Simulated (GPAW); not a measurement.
# Cost against accuracy in the optics of LiF (Griceite), part 2 of 2

How far do the settings move the optical read-outs of LiF (Griceite)?

GPAW 26.7.0; DFT, PBE, plane-wave PAW (GPAW data sets), scalar-relativistic, RPA, optical limit.

So far, electronic dielectric constant ε∞, mean over x, y and z (by symmetry where fewer were run): step 3 (dielectric function, RPA) 1.93.

## 7. ALDA kernel with scissors of 0.5 eV

Level of this step: DFT, PBE, plane-wave PAW (GPAW data sets), scalar-relativistic, linear-response TDDFT with the ALDA kernel, optical limit (GPAW).

Contents of df.py:

```python
from gpaw.response.df import DielectricFunction

df = DielectricFunction('full.gpw', frequencies={'type': 'nonlinear', 'domega0': 0.03, 'omega2': 8},
                        ecut=70,
                        eta=0.12,
                        nbands=17,
                        eshift=0.5,
                        txt='df.txt')
for direction in ['x']:
    df.get_dielectric_function(xc='ALDA', direction=direction, filename=f'df_{direction}.csv')
```

Launch:

```bash
OMP_NUM_THREADS=1 python df.py
```

Numbers of over 12 decimals in the logs are rounded to 6 here.

Log:

```text
Using integrator: PointIntegrator
NonLinearFrequencyDescriptor(from 0.000 to 72.254 eV, 509 points)
Nonperiodic BCs:  [False False False]
Using integrator: PointIntegrator
NonLinearFrequencyDescriptor(from 0.000 to 72.254 eV, 509 points)
Nonperiodic BCs:  [False False False]

Calculating chi0 body with:
    Ground state adapter containing:
    Number of spins: 1
    Number of kpoints: 4913
    Number of irreducible kpoints: 165
    Number of completely occupied states: 4
    Number of partially occupied states: 4

    Linear response parametrization:
    q_c: [0.0, 0.0, 0.0]
[...]
Calculating chi0 optical extensions with:
    Ground state adapter containing:
    Number of spins: 1
    Number of kpoints: 4913
    Number of irreducible kpoints: 165
    Number of completely occupied states: 4
    Number of partially occupied states: 4

    Linear response parametrization:
    Number of frequency points: 509
    Planewave cutoff: 70.0
    Number of bands: 17
    Number of planewaves: 15
    Broadening (eta): 0.12
Integrating chi0 head and wings.

Symmetries of q_c:
    Direct symmetries (Uq -> q): 48
    Indirect symmetries (TUq -> q): 0
In total 48 allowed symmetries.

165 groups of equivalent kpoints. 96.641563% reduction.

Integral kind: spectral function wings
```

Elapsed: 7.5 s, on 1 thread of Arm Neoverse N1, shared host; peak memory 0.23 GiB.

This step gave:

* electronic dielectric constant ε∞, mean over x, y and z (by symmetry where fewer were run): 1.936
* main peak of Im epsilon, first axis: 11.61 eV

The runs together. The Im ε by photon energy; read off at these points:

| photon energy (eV) | base run | ALDA kernel with scissors of 0.5 eV |
| --- | --- | --- |
| 0.00 | 0 | 0 |
| 0.50 | 5.1e-4 | 4.7e-4 |
| 1.00 | 0.00102 | 9.4e-4 |
| 1.50 | 0.00156 | 0.00144 |
| 2.00 | 0.00213 | 0.00195 |
| 2.50 | 0.00274 | 0.00251 |
| 3.00 | 0.00342 | 0.00311 |
| 3.50 | 0.00418 | 0.00379 |
| 4.00 | 0.00505 | 0.00454 |
| 4.50 | 0.00607 | 0.00542 |
| 5.00 | 0.00729 | 0.00645 |
| 5.50 | 0.00880 | 0.00768 |
| 6.00 | 0.0107 | 0.00921 |
| 6.50 | 0.0133 | 0.0111 |
| 7.00 | 0.0168 | 0.0137 |
| 7.50 | 0.0220 | 0.0173 |
| 8.00 | 0.0309 | 0.0226 |
| 8.50 | 0.0496 | 0.0315 |
| 9.00 | 0.143 | 0.0502 |
| 9.50 | 0.544 | 0.143 |
| 10.00 | 0.783 | 0.541 |
| 10.50 | 1.19 | 0.781 |
| 11.00 | 2.26 | 1.20 |
| 11.10 | 2.50 | 1.37 |
| 11.50 | 2.38 | 2.27 |
| 11.63 | 2.32 | 2.51 |
| 12.00 | 2.03 | 2.40 |
| 12.50 | 1.75 | 2.06 |
| 13.00 | 1.30 | 1.78 |
| 13.50 | 1.17 | 1.33 |

ε∞ goes from 1.93 to 1.94 and the main peak goes from 11.1 to 11.6 eV, at about the same cost with the bands' step included (this step alone took 7.5 s, against 7.2 s). Kernel and scissors change together here, so their effects are mixed.

## 8. ALDA kernel with scissors of 1 eV

The adiabatic LDA kernel adds short-range exchange and correlation to the response; in crystals it binds no excitons.

df.py: that of step 7 with these lines changed.

```diff
@@ -6,3 +6,3 @@
                         nbands=17,
-                        eshift=0.5,
+                        eshift=1,
                         txt='df.txt')
```

Launch:

```bash
OMP_NUM_THREADS=1 python df.py
```

Log:

```text
Using integrator: PointIntegrator
NonLinearFrequencyDescriptor(from 0.000 to 72.254 eV, 509 points)
Nonperiodic BCs:  [False False False]
Using integrator: PointIntegrator
NonLinearFrequencyDescriptor(from 0.000 to 72.254 eV, 509 points)
Nonperiodic BCs:  [False False False]

Calculating chi0 body with:
    Ground state adapter containing:
    Number of spins: 1
    Number of kpoints: 4913
    Number of irreducible kpoints: 165
    Number of completely occupied states: 4
    Number of partially occupied states: 4

    Linear response parametrization:
    q_c: [0.0, 0.0, 0.0]
[...]
Calculating chi0 optical extensions with:
    Ground state adapter containing:
    Number of spins: 1
    Number of kpoints: 4913
    Number of irreducible kpoints: 165
    Number of completely occupied states: 4
    Number of partially occupied states: 4

    Linear response parametrization:
    Number of frequency points: 509
    Planewave cutoff: 70.0
    Number of bands: 17
    Number of planewaves: 15
    Broadening (eta): 0.12
Integrating chi0 head and wings.

Symmetries of q_c:
    Direct symmetries (Uq -> q): 48
    Indirect symmetries (TUq -> q): 0
In total 48 allowed symmetries.

165 groups of equivalent kpoints. 96.641563% reduction.

Integral kind: spectral function wings
```

Run time: 7.6 s. Hardware: 1 thread; peak memory 0.23 GiB.

Read-outs, printed or worked out from the files:

```
electronic dielectric constant ε∞, mean over x, y and z (by symmetry where fewer were run) : 1.909
main peak of Im epsilon, first axis                                                        : 12.12 eV
```

The Im ε has structure finer than the step of the table below, so its rows give means over 0.5 eV, whole bins alone (the curve runs from 0 to 14.0 eV). Peaks (eV: height): base run 11.10: 2.51; ALDA kernel with scissors of 1 eV 12.10: 2.52.

The runs together. Im ε against photon energy; means over each step:

| photon energy (eV) | base run | ALDA kernel with scissors of 1 eV |
| --- | --- | --- |
| 0.5 | 5.1e-4 | 4.2e-4 |
| 1.0 | 0.00102 | 8.5e-4 |
| 1.5 | 0.00156 | 0.00129 |
| 2.0 | 0.00213 | 0.00175 |
| 2.5 | 0.00275 | 0.00224 |
| 3.0 | 0.00342 | 0.00277 |
| 3.5 | 0.00418 | 0.00336 |
| 4.0 | 0.00505 | 0.00401 |
| 4.5 | 0.00608 | 0.00475 |
| 5.0 | 0.00730 | 0.00561 |
| 5.5 | 0.00882 | 0.00663 |
| 6.0 | 0.0107 | 0.00786 |
| 6.5 | 0.0133 | 0.00937 |
| 7.0 | 0.0169 | 0.0113 |
| 7.5 | 0.0222 | 0.0139 |
| 8.0 | 0.0313 | 0.0175 |
| 8.5 | 0.0514 | 0.0228 |
| 9.0 | 0.171 | 0.0320 |
| 9.5 | 0.524 | 0.0520 |
| 10.0 | 0.840 | 0.172 |
| 10.5 | 1.23 | 0.523 |
| 11.0 | 2.09 | 0.835 |
| 11.5 | 2.26 | 1.23 |
| 12.0 | 1.96 | 2.10 |
| 12.5 | 1.64 | 2.29 |
| 13.0 | 1.32 | 1.98 |
| 13.5 | 1.18 | 1.67 |

ε∞ goes from 1.93 to 1.91 and the main peak goes from 11.1 to 12.1 eV, at about the same cost with the bands' step included (this step alone took 7.6 s, against 7.2 s). Kernel and scissors change together here, so their effects are mixed.

## 9. Runs side by side

Times include the step that made the bands; memory is that of the last step alone.

Times are for 1 thread of Arm Neoverse N1, shared host. The runs compared:

| no. | run | electronic dielectric constant ε∞, mean over x, y and z (by symmetry where fewer were run) | time | memory (GiB) |
| --- | --- | --- | --- | --- |
| 1 | dielectric function, RPA | 1.930 | 43 s | 0.18 |
| 2 | scissors of 2 eV | 1.829 | 43 s | 0.18 |
| 3 | scissors of 3 eV | 1.787 | 43 s | 0.18 |
| 4 | ALDA kernel | 1.965 | 44 s | 0.23 |
| 5 | ALDA kernel with scissors of 0.5 eV | 1.936 | 43 s | 0.23 |
| 6 | ALDA kernel with scissors of 1 eV | 1.909 | 43 s | 0.23 |

## 10. Results

```json
{"electronic dielectric constant ε∞, mean over x, y and z (by symmetry where fewer were run) (RPA)": "1.93", "main peak of Im epsilon, first axis": "11.1 eV"}
```

ε∞ moves most in “scissors of 3 eV” (-7 %), “scissors of 2 eV” (-5 %) and “ALDA kernel” (+2 %). It changes by under 1 % in “ALDA kernel with scissors of 0.5 eV”. On the mesh the gap is 9.07 eV and the least direct gap 9.07 eV. Across the runs of step 9 the electronic dielectric constant ε∞, mean over x, y and z (by symmetry where fewer were run) runs from 1.79 (scissors of 3 eV) to 1.97 (ALDA kernel). In the base spectrum excitons and phonon-assisted transitions are missing; PBE gaps are as a rule too small, which pulls the onset down and ε∞ up. The sum runs over mesh points, so small or evenly spaced maxima can still be ripples of the mesh. In this version of GPAW the matrix elements of the optical limit are incomplete, which can lower ε − 1 by up to a tenth where first-row anions or d states rule, and shift it by more in d metals.

[Machine, clock and banner lines and Python warnings are left out of the logs.]

[Logs are printed without paths, hosts, clocks, repeated set-up lines and the standing remarks that a program may print on its own settings, such as how far it seeks lower states.]

[Hosts, paths, dates, database ids (printed as entryN), source tags and the programs' standing remarks are cut or masked in the printed files.]
